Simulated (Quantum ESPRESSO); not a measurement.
**LiFeP: which magnetic order is lowest**

Aim: find out which collinear order of LiFeP costs least.

Program: Quantum ESPRESSO 7.5. Level of theory: PBE; plane waves with GBRV 1.5 PBE potentials, no spin-orbit coupling. Results are calculated unless marked as measured.

Report form: the programs' logs are mostly left out.

## 1. The structure

It takes space group P4/nmm (No. 129, tetragonal). The conventional cell has a = 3.667 Å, b = 3.667 Å, c = 5.829 Å, α = 90.00°, β = 90.00°, γ = 90.00°. Nearest to Li lie 5 P at 2.63 to 2.72 Å and 4 Fe at 2.72 Å. Fe has 4 P at 2.19 Å and 4 Fe at 2.59 Å and 4 Li at 2.72 Å nearest. Nearest to P lie 4 Fe at 2.19 Å and 5 Li at 2.63 to 2.72 Å. Farther neighbours are not listed.

The cell comes from Materials Project 2023-11-01, a database of computed structures, and need not be the stable phase.

## 2. Start 1: ferro ++

The signs are those of the starting moments on the seeded atoms, the atoms that are given a moment.

Contents of pw.in:

```
&CONTROL
  calculation = 'scf'
  prefix = 'pwscf'
  outdir = './tmp'
  pseudo_dir = './pseudo'
  disk_io = 'nowf'
/
&SYSTEM
  ibrav = 0
  celldm(1) = 8
  nat = 6
  ntyp = 3
  ecutwfc = 40
  ecutrho = 280
  nbnd = 37
  occupations = 'smearing'
  smearing = 'fd'
  degauss = 0.00367493
  nspin = 2
  starting_magnetization(1) = 0
  starting_magnetization(2) = 0.175
  starting_magnetization(3) = 0
/
&ELECTRONS
  conv_thr = 1.2d-08
  electron_maxstep = 150
  mixing_beta = 0.3
/
ATOMIC_SPECIES
Li      6.9400 li_pbe_v1.4.uspp.F.UPF
Fe     55.8450 fe_pbe_v1.5.uspp.F.UPF
P      30.9738 p_pbe_v1.5.uspp.F.UPF
CELL_PARAMETERS alat
   0.8661855906792    0.0000000000000    0.0000000000000
   0.0000000000000    0.8661855906792    0.0000000000000
   0.0000000000000    0.0000000000000    1.3769733937646
ATOMIC_POSITIONS crystal
Li      0.0000000000    0.5000000000    0.6545373900
Li      0.5000000000    0.0000000000    0.3454626100
Fe      0.0000000000    0.0000000000    0.0000000000
Fe      0.5000000000    0.5000000000    0.0000000000
P       0.5000000000    0.0000000000    0.7957892200
P       0.0000000000    0.5000000000    0.2042107800
K_POINTS automatic
8 8 8 0 0 0
```

Started as:

```console
OMP_NUM_THREADS=1 mpirun -n 4 pw.x -nk 4 -in pw.in > pw.out
```

It took 79 s on 4 MPI ranks of Intel Xeon Platinum 8488C (Sapphire Rapids), shared host; peak memory 0.64 GiB.

Spin moment in the atom's sphere by atom:

```csv
atom,spin moment in the atom's sphere (μB)
Li1,0.0000
Li2,0.0000
Fe3,0.0003
Fe4,0.0003
P5,0.0000
P6,0.0000
```

Numbers from this step:

```yaml
smearing_term_ts: 0.02554 eV
magnetization: 0 μB
absolute_magnetization: 0 μB
final_state: non-magnetic
```

Valence density in the ac plane at fractional y = 0.000, with atoms of Li and Fe and P within 0.2 Å of it. It is the smooth field of the valence electrons, not physical close to the nuclei.

Values in e/Å³, 22 rows by 14 columns, each cell a mean:
```
22 15  4  1  1  1  1  1  1  1  1  1  7 18
 9  5  2  1  1  1  1  1  1  1  1  1  3  7
 2  1  1  1  1  1  0  0  1  1  1  1  1  1
 0  0  0  1  1  1  1  1  0  1  1  1  0  0
 0  0  0  0  1  0  1  1  1  1  1  0  0  0
 0  0  0  0  1  1  0  0  0  1  1  0  0  0
 0  0  0  0  0  1  1  1  1  1  0  0  0  0
 0  0  0  0  0  0  1  1  1  0  0  0  0  0
 0  0  0  0  0  0  0  0  0  0  0  0  0  0
 0  0  0  0  0  0  0  0  0  0  0  0  0  0
 0  0  0  0  0  0  0  0  0  0  0  0  0  0
 0  0  0  0  0  0  0  0  0  0  0  0  0  0
 0  0  0  0  0  0  1  2  1  0  0  0  0  0
 0  0  0  0  0  1  6 12  4  0  0  0  0  0
 0  0  0  0  0  1  6 12  4  0  0  0  0  0
 0  0  0  0  0  0  2  3  1  0  0  0  0  0
 0  0  0  0  0  0  0  0  0  0  0  0  0  0
 0  0  0  0  0  0  0  0  0  0  0  0  0  0
 1  1  0  0  0  0  0  0  0  0  0  0  0  1
 6  4  1  0  0  0  0  0  0  0  0  1  2  4
19 13  3  1  0  0  0  0  0  0  0  1  6 16
20 20  6  1  0  0  0  0  0  0  0  2 10 22
```
Columns run along a (3.7 Å), rows up along c (5.8 Å). Atoms in or near the plane, at fractional coordinates: Li at (0.50, 0.35), Fe at (0.00, 0.00), P at (0.50, 0.80).

## 3. Start 2: antiferro +−

pw.in: that of step 2 with these lines changed.

```diff
@@ -11,6 +11,6 @@
   nat = 6
-  ntyp = 3
+  ntyp = 4
   ecutwfc = 40
   ecutrho = 280
-  nbnd = 37
+  nbnd = 34
   occupations = 'smearing'
@@ -21,3 +21,4 @@
   starting_magnetization(2) = 0.175
-  starting_magnetization(3) = 0
+  starting_magnetization(3) = -0.175
+  starting_magnetization(4) = 0
 /
@@ -30,3 +31,4 @@
 Li      6.9400 li_pbe_v1.4.uspp.F.UPF
-Fe     55.8450 fe_pbe_v1.5.uspp.F.UPF
+Fe1    55.8450 fe_pbe_v1.5.uspp.F.UPF
+Fe2    55.8450 fe_pbe_v1.5.uspp.F.UPF
 P      30.9738 p_pbe_v1.5.uspp.F.UPF
@@ -39,4 +41,4 @@
 Li      0.5000000000    0.0000000000    0.3454626100
-Fe      0.0000000000    0.0000000000    0.0000000000
-Fe      0.5000000000    0.5000000000    0.0000000000
+Fe1     0.0000000000    0.0000000000    0.0000000000
+Fe2     0.5000000000    0.5000000000    0.0000000000
 P       0.5000000000    0.0000000000    0.7957892200
```

The job ended after 83 s (4 MPI ranks; peak memory 0.64 GiB).

Spin moment in the atom's sphere by atom:

```csv
atom,spin moment in the atom's sphere (μB)
Li1,0.0000
Li2,0.0000
Fe3,0.0001
Fe4,-0.0001
P5,0.0000
P6,0.0000
```

This step gave:

| Property | Result |
| --- | --- |
| smearing term TS | 0.02554 eV |
| magnetization | 0 μB |
| absolute magnetization | 0 μB |
| final state | non-magnetic |

Valence density in the ac plane at fractional y = 0.000, with atoms of Li and Fe and P within 0.2 Å of it. It is the smooth field of the valence electrons, not physical close to the nuclei.

Ten steps, logarithmic in the rise over the least value, from '0' (0 e/Å³) to '9' (22 e/Å³), each cell a mean:
```
99632222222479
87432222222357
44323322233234
22223223223222
11122234222211
00122222222110
00112222222100
00011222221000
00001111110000
00000011100000
00000000000000
00000011000000
00000145300000
00000378620000
00000378620000
00000145310000
11000011100001
11110000000111
32210000001123
76321100011246
98631111112379
99732111112489
```
Columns run along a (3.7 Å), rows up along c (5.8 Å). Atoms in or near the plane, at fractional coordinates: Li at (0.50, 0.35), Fe at (0.00, 0.00), P at (0.50, 0.80).

## 4. Run 3, typed as antiferro q=(1/2,1/2,1/2) +−+−

This order needs a doubled cell of 12 atoms. The wavevector q is in fractions of the reciprocal vectors of the crystal's primitive cell, as the cells of these inputs are built from it; moments change sign between cells as cos(2π q·R).

Contents of pw.in:

```
&CONTROL
  calculation = 'scf'
  prefix = 'pwscf'
  outdir = './tmp'
  pseudo_dir = './pseudo'
  disk_io = 'nowf'
/
&SYSTEM
  ibrav = 0
  celldm(1) = 8
  nat = 12
  ntyp = 4
  ecutwfc = 40
  ecutrho = 280
  nbnd = 63
  occupations = 'smearing'
  smearing = 'fd'
  degauss = 0.00367493
  nspin = 2
  starting_magnetization(1) = 0
  starting_magnetization(2) = 0.175
  starting_magnetization(3) = -0.175
  starting_magnetization(4) = 0
/
&ELECTRONS
  conv_thr = 2.4d-08
  electron_maxstep = 150
  mixing_beta = 0.3
/
ATOMIC_SPECIES
Li      6.9400 li_pbe_v1.4.uspp.F.UPF
Fe1    55.8450 fe_pbe_v1.5.uspp.F.UPF
Fe2    55.8450 fe_pbe_v1.5.uspp.F.UPF
P      30.9738 p_pbe_v1.5.uspp.F.UPF
CELL_PARAMETERS alat
   1.7323711813585    0.0000000000000    0.0000000000000
   0.8661855906792    0.8661855906792    0.0000000000000
   0.8661855906792    0.0000000000000    1.3769733937646
ATOMIC_POSITIONS crystal
Li      0.4227313050    0.5000000000    0.6545373900
Li      0.9227313050    0.5000000000    0.6545373900
Li      0.0772686950    0.0000000000    0.3454626100
Li      0.5772686950    0.0000000000    0.3454626100
Fe1     0.0000000000    0.0000000000    0.0000000000
Fe2     0.5000000000    0.0000000000    0.0000000000
Fe1     0.0000000000    0.5000000000    0.0000000000
Fe2     0.5000000000    0.5000000000    0.0000000000
P       0.8521053900    0.0000000000    0.7957892200
P       0.3521053900    0.0000000000    0.7957892200
P       0.6478946100    0.5000000000    0.2042107800
P       0.1478946100    0.5000000000    0.2042107800
K_POINTS automatic
4 8 8 0 0 0
```

Elapsed: 9 min, on 4 MPI ranks; peak memory 1.3 GiB.

Spin moment in the atom's sphere by atom:

```csv
atom,spin moment in the atom's sphere (μB)
Li1,0.0000
Li2,0.0000
Li3,0.0000
Li4,0.0000
Fe5,0.0147
Fe6,-0.0140
Fe7,0.0147
Fe8,-0.0140
P9,0.0000
P10,0.0000
P11,0.0000
P12,0.0000
```

Numbers from this step:

```
smearing term TS       : 0.05107 eV
magnetization          : 0 μB
absolute magnetization : 0.068 μB
final state            : non-magnetic
```

## 5. Start 4: antiferro q=(0,0,1/2) +−−+

The cell is doubled to 12 atoms to hold this order.

Contents of pw.in:

```
&CONTROL
  calculation = 'scf'
  prefix = 'pwscf'
  outdir = './tmp'
  pseudo_dir = './pseudo'
  disk_io = 'nowf'
/
&SYSTEM
  ibrav = 0
  celldm(1) = 8
  nat = 12
  ntyp = 4
  ecutwfc = 40
  ecutrho = 280
  nbnd = 63
  occupations = 'smearing'
  smearing = 'fd'
  degauss = 0.00367493
  nspin = 2
  starting_magnetization(1) = 0
  starting_magnetization(2) = 0.175
  starting_magnetization(3) = -0.175
  starting_magnetization(4) = 0
/
&ELECTRONS
  conv_thr = 2.4d-08
  electron_maxstep = 150
  mixing_beta = 0.3
/
ATOMIC_SPECIES
Li      6.9400 li_pbe_v1.4.uspp.F.UPF
Fe1    55.8450 fe_pbe_v1.5.uspp.F.UPF
Fe2    55.8450 fe_pbe_v1.5.uspp.F.UPF
P      30.9738 p_pbe_v1.5.uspp.F.UPF
CELL_PARAMETERS alat
   0.8661855906792    0.0000000000000    0.0000000000000
   0.0000000000000    0.8661855906792    0.0000000000000
   0.0000000000000    0.0000000000000    2.7539467875292
ATOMIC_POSITIONS crystal
Li      0.0000000000    0.5000000000    0.3272686950
Li      0.0000000000    0.5000000000    0.8272686950
Li      0.5000000000    0.0000000000    0.1727313050
Li      0.5000000000    0.0000000000    0.6727313050
Fe1     0.0000000000    0.0000000000    0.0000000000
Fe2     0.0000000000    0.0000000000    0.5000000000
Fe2     0.5000000000    0.5000000000    0.0000000000
Fe1     0.5000000000    0.5000000000    0.5000000000
P       0.5000000000    0.0000000000    0.3978946100
P       0.5000000000    0.0000000000    0.8978946100
P       0.0000000000    0.5000000000    0.1021053900
P       0.0000000000    0.5000000000    0.6021053900
K_POINTS automatic
8 8 4 0 0 0
```

It took 4 min on 4 MPI ranks; peak memory 1.2 GiB.

This step gave:

* smearing term TS: 0.05109 eV
* magnetization: 0 μB
* absolute magnetization: 0 μB
* final state: non-magnetic
* largest moment: 0 μB

## 6. Run 5, typed as antiferro q=(0,0,1/2) +−+−

This order needs a doubled cell of 12 atoms.

pw.in: that of step 5 with these lines changed.

```diff
@@ -45,4 +45,4 @@
 Fe2     0.0000000000    0.0000000000    0.5000000000
-Fe2     0.5000000000    0.5000000000    0.0000000000
-Fe1     0.5000000000    0.5000000000    0.5000000000
+Fe1     0.5000000000    0.5000000000    0.0000000000
+Fe2     0.5000000000    0.5000000000    0.5000000000
 P       0.5000000000    0.0000000000    0.3978946100
```

The job ended after 4.4 min (4 MPI ranks; peak memory 1.2 GiB; 18 min of CPU time).

Read from the output:

| Quantity | Value |
| --- | --- |
| smearing term TS | 0.05109 eV |
| magnetization | -0.006 μB |
| absolute magnetization | 0.009 μB |
| final state | non-magnetic |
| largest moment | 0 μB |

## 7. Start 6: antiferro q=(0,1/2,1/2) +−+−

The cell is doubled to 12 atoms to hold this order.

Contents of pw.in:

```
&CONTROL
  calculation = 'scf'
  prefix = 'pwscf'
  outdir = './tmp'
  pseudo_dir = './pseudo'
  disk_io = 'nowf'
/
&SYSTEM
  ibrav = 0
  celldm(1) = 8
  nat = 12
  ntyp = 4
  ecutwfc = 40
  ecutrho = 280
  nbnd = 63
  occupations = 'smearing'
  smearing = 'fd'
  degauss = 0.00367493
  nspin = 2
  starting_magnetization(1) = 0
  starting_magnetization(2) = 0.175
  starting_magnetization(3) = -0.175
  starting_magnetization(4) = 0
/
&ELECTRONS
  conv_thr = 2.4d-08
  electron_maxstep = 150
  mixing_beta = 0.3
/
ATOMIC_SPECIES
Li      6.9400 li_pbe_v1.4.uspp.F.UPF
Fe1    55.8450 fe_pbe_v1.5.uspp.F.UPF
Fe2    55.8450 fe_pbe_v1.5.uspp.F.UPF
P      30.9738 p_pbe_v1.5.uspp.F.UPF
CELL_PARAMETERS alat
   0.8661855906792    0.0000000000000    0.0000000000000
   0.0000000000000    1.7323711813585    0.0000000000000
   0.0000000000000    0.8661855906792    1.3769733937646
ATOMIC_POSITIONS crystal
Li      0.0000000000    0.9227313050    0.6545373900
Li      0.0000000000    0.4227313050    0.6545373900
Li      0.5000000000    0.8272686950    0.3454626100
Li      0.5000000000    0.3272686950    0.3454626100
Fe1     0.0000000000    0.0000000000    0.0000000000
Fe2     0.0000000000    0.5000000000    0.0000000000
Fe1     0.5000000000    0.2500000000    0.0000000000
Fe2     0.5000000000    0.7500000000    0.0000000000
P       0.5000000000    0.6021053900    0.7957892200
P       0.5000000000    0.1021053900    0.7957892200
P       0.0000000000    0.1478946100    0.2042107800
P       0.0000000000    0.6478946100    0.2042107800
K_POINTS automatic
8 4 8 0 0 0
```

Wall time 7.5 min (4 MPI ranks); peak memory 1.6 GiB; 30 min of CPU time.

Read from the output:

| Item | Value |
| --- | --- |
| smearing term TS | 0.05109 eV |
| magnetization | 0 μB |
| absolute magnetization | 0 μB |
| final state | non-magnetic |
| largest moment | 0 μB |

## 8. Start 7: no spin polarisation

Contents of pw.in:

```
&CONTROL
  calculation = 'scf'
  prefix = 'pwscf'
  outdir = './tmp'
  pseudo_dir = './pseudo'
  disk_io = 'nowf'
/
&SYSTEM
  ibrav = 0
  celldm(1) = 8
  nat = 6
  ntyp = 3
  ecutwfc = 40
  ecutrho = 280
  nbnd = 34
  occupations = 'smearing'
  smearing = 'fd'
  degauss = 0.00367493
/
&ELECTRONS
  conv_thr = 1.2d-08
  electron_maxstep = 150
  mixing_beta = 0.3
/
ATOMIC_SPECIES
Li      6.9400 li_pbe_v1.4.uspp.F.UPF
Fe     55.8450 fe_pbe_v1.5.uspp.F.UPF
P      30.9738 p_pbe_v1.5.uspp.F.UPF
CELL_PARAMETERS alat
   0.8661855906792    0.0000000000000    0.0000000000000
   0.0000000000000    0.8661855906792    0.0000000000000
   0.0000000000000    0.0000000000000    1.3769733937646
ATOMIC_POSITIONS crystal
Li      0.0000000000    0.5000000000    0.6545373900
Li      0.5000000000    0.0000000000    0.3454626100
Fe      0.0000000000    0.0000000000    0.0000000000
Fe      0.5000000000    0.5000000000    0.0000000000
P       0.5000000000    0.0000000000    0.7957892200
P       0.0000000000    0.5000000000    0.2042107800
K_POINTS automatic
8 8 8 0 0 0
```

Wall time 33 s (4 MPI ranks); peak memory 0.5 GiB.

Read from the output:

```
smearing term TS : 0.02554 eV
final state      : non-magnetic (no spin polarisation)
```

## 9. The states side by side

An order is kept where moments of 0.15 μB or more survive with the typed signs; meshes match where a doubled cell samples the same k points as the first cell.

Orders:

```csv
start,final state,typed order kept,energy over the lowest (meV a seeded atom),largest site moment (μB),net moment (μB a cell of the first run),mesh matched,CPU time (s)
ferro ++,non-magnetic,no,0.03324,0,0,yes,313.2
antiferro +-,non-magnetic,no,0.03326,0,0,yes,329.3
"antiferro q=(1/2,1/2,1/2) +-+-",non-magnetic,no,0.04043,0.01465,5.86e-4,yes,2160
"antiferro q=(0,0,1/2) +--+",non-magnetic,no,0.03327,0,0,yes,965.2
"antiferro q=(0,0,1/2) +-+-",non-magnetic,no,0.03343,0.00215,0.003115,yes,1058
"antiferro q=(0,1/2,1/2) +-+-",non-magnetic,no,0.0284,0,0,yes,1801
no spin polarisation,non-magnetic,-,0,0,0,yes,128.7
```

## 10. Outcome

| Quantity | Value |
| --- | --- |
| lowest state found | non-magnetic (from ferro ++, antiferro +-, antiferro q=(1/2,1/2,1/2) +-+-, antiferro q=(0,0,1/2) +--+, antiferro q=(0,0,1/2) +-+-, antiferro q=(0,1/2,1/2) +-+- and no spin polarisation) |
| largest site moment | 0 μB |

The lowest state carries no moment, and no start kept one. Only these 7 starts were compared; other wavevectors, canted and longer-period orders were not.

[Logs and program files are shortened in this print: banners, set-up blocks, solver, clock and traceback lines can be left out without a mark of their own.]

[Logs are printed without paths, hosts, clocks, repeated set-up lines and the standing remarks that a program may print on its own settings, such as how far it seeks lower states.]

[Hosts, paths, dates, database ids (printed as entryN), source tags and the programs' standing remarks are cut or masked in the printed files.]

[Where a cell is said to come from a database of computed structures, the database is the Materials Project.]
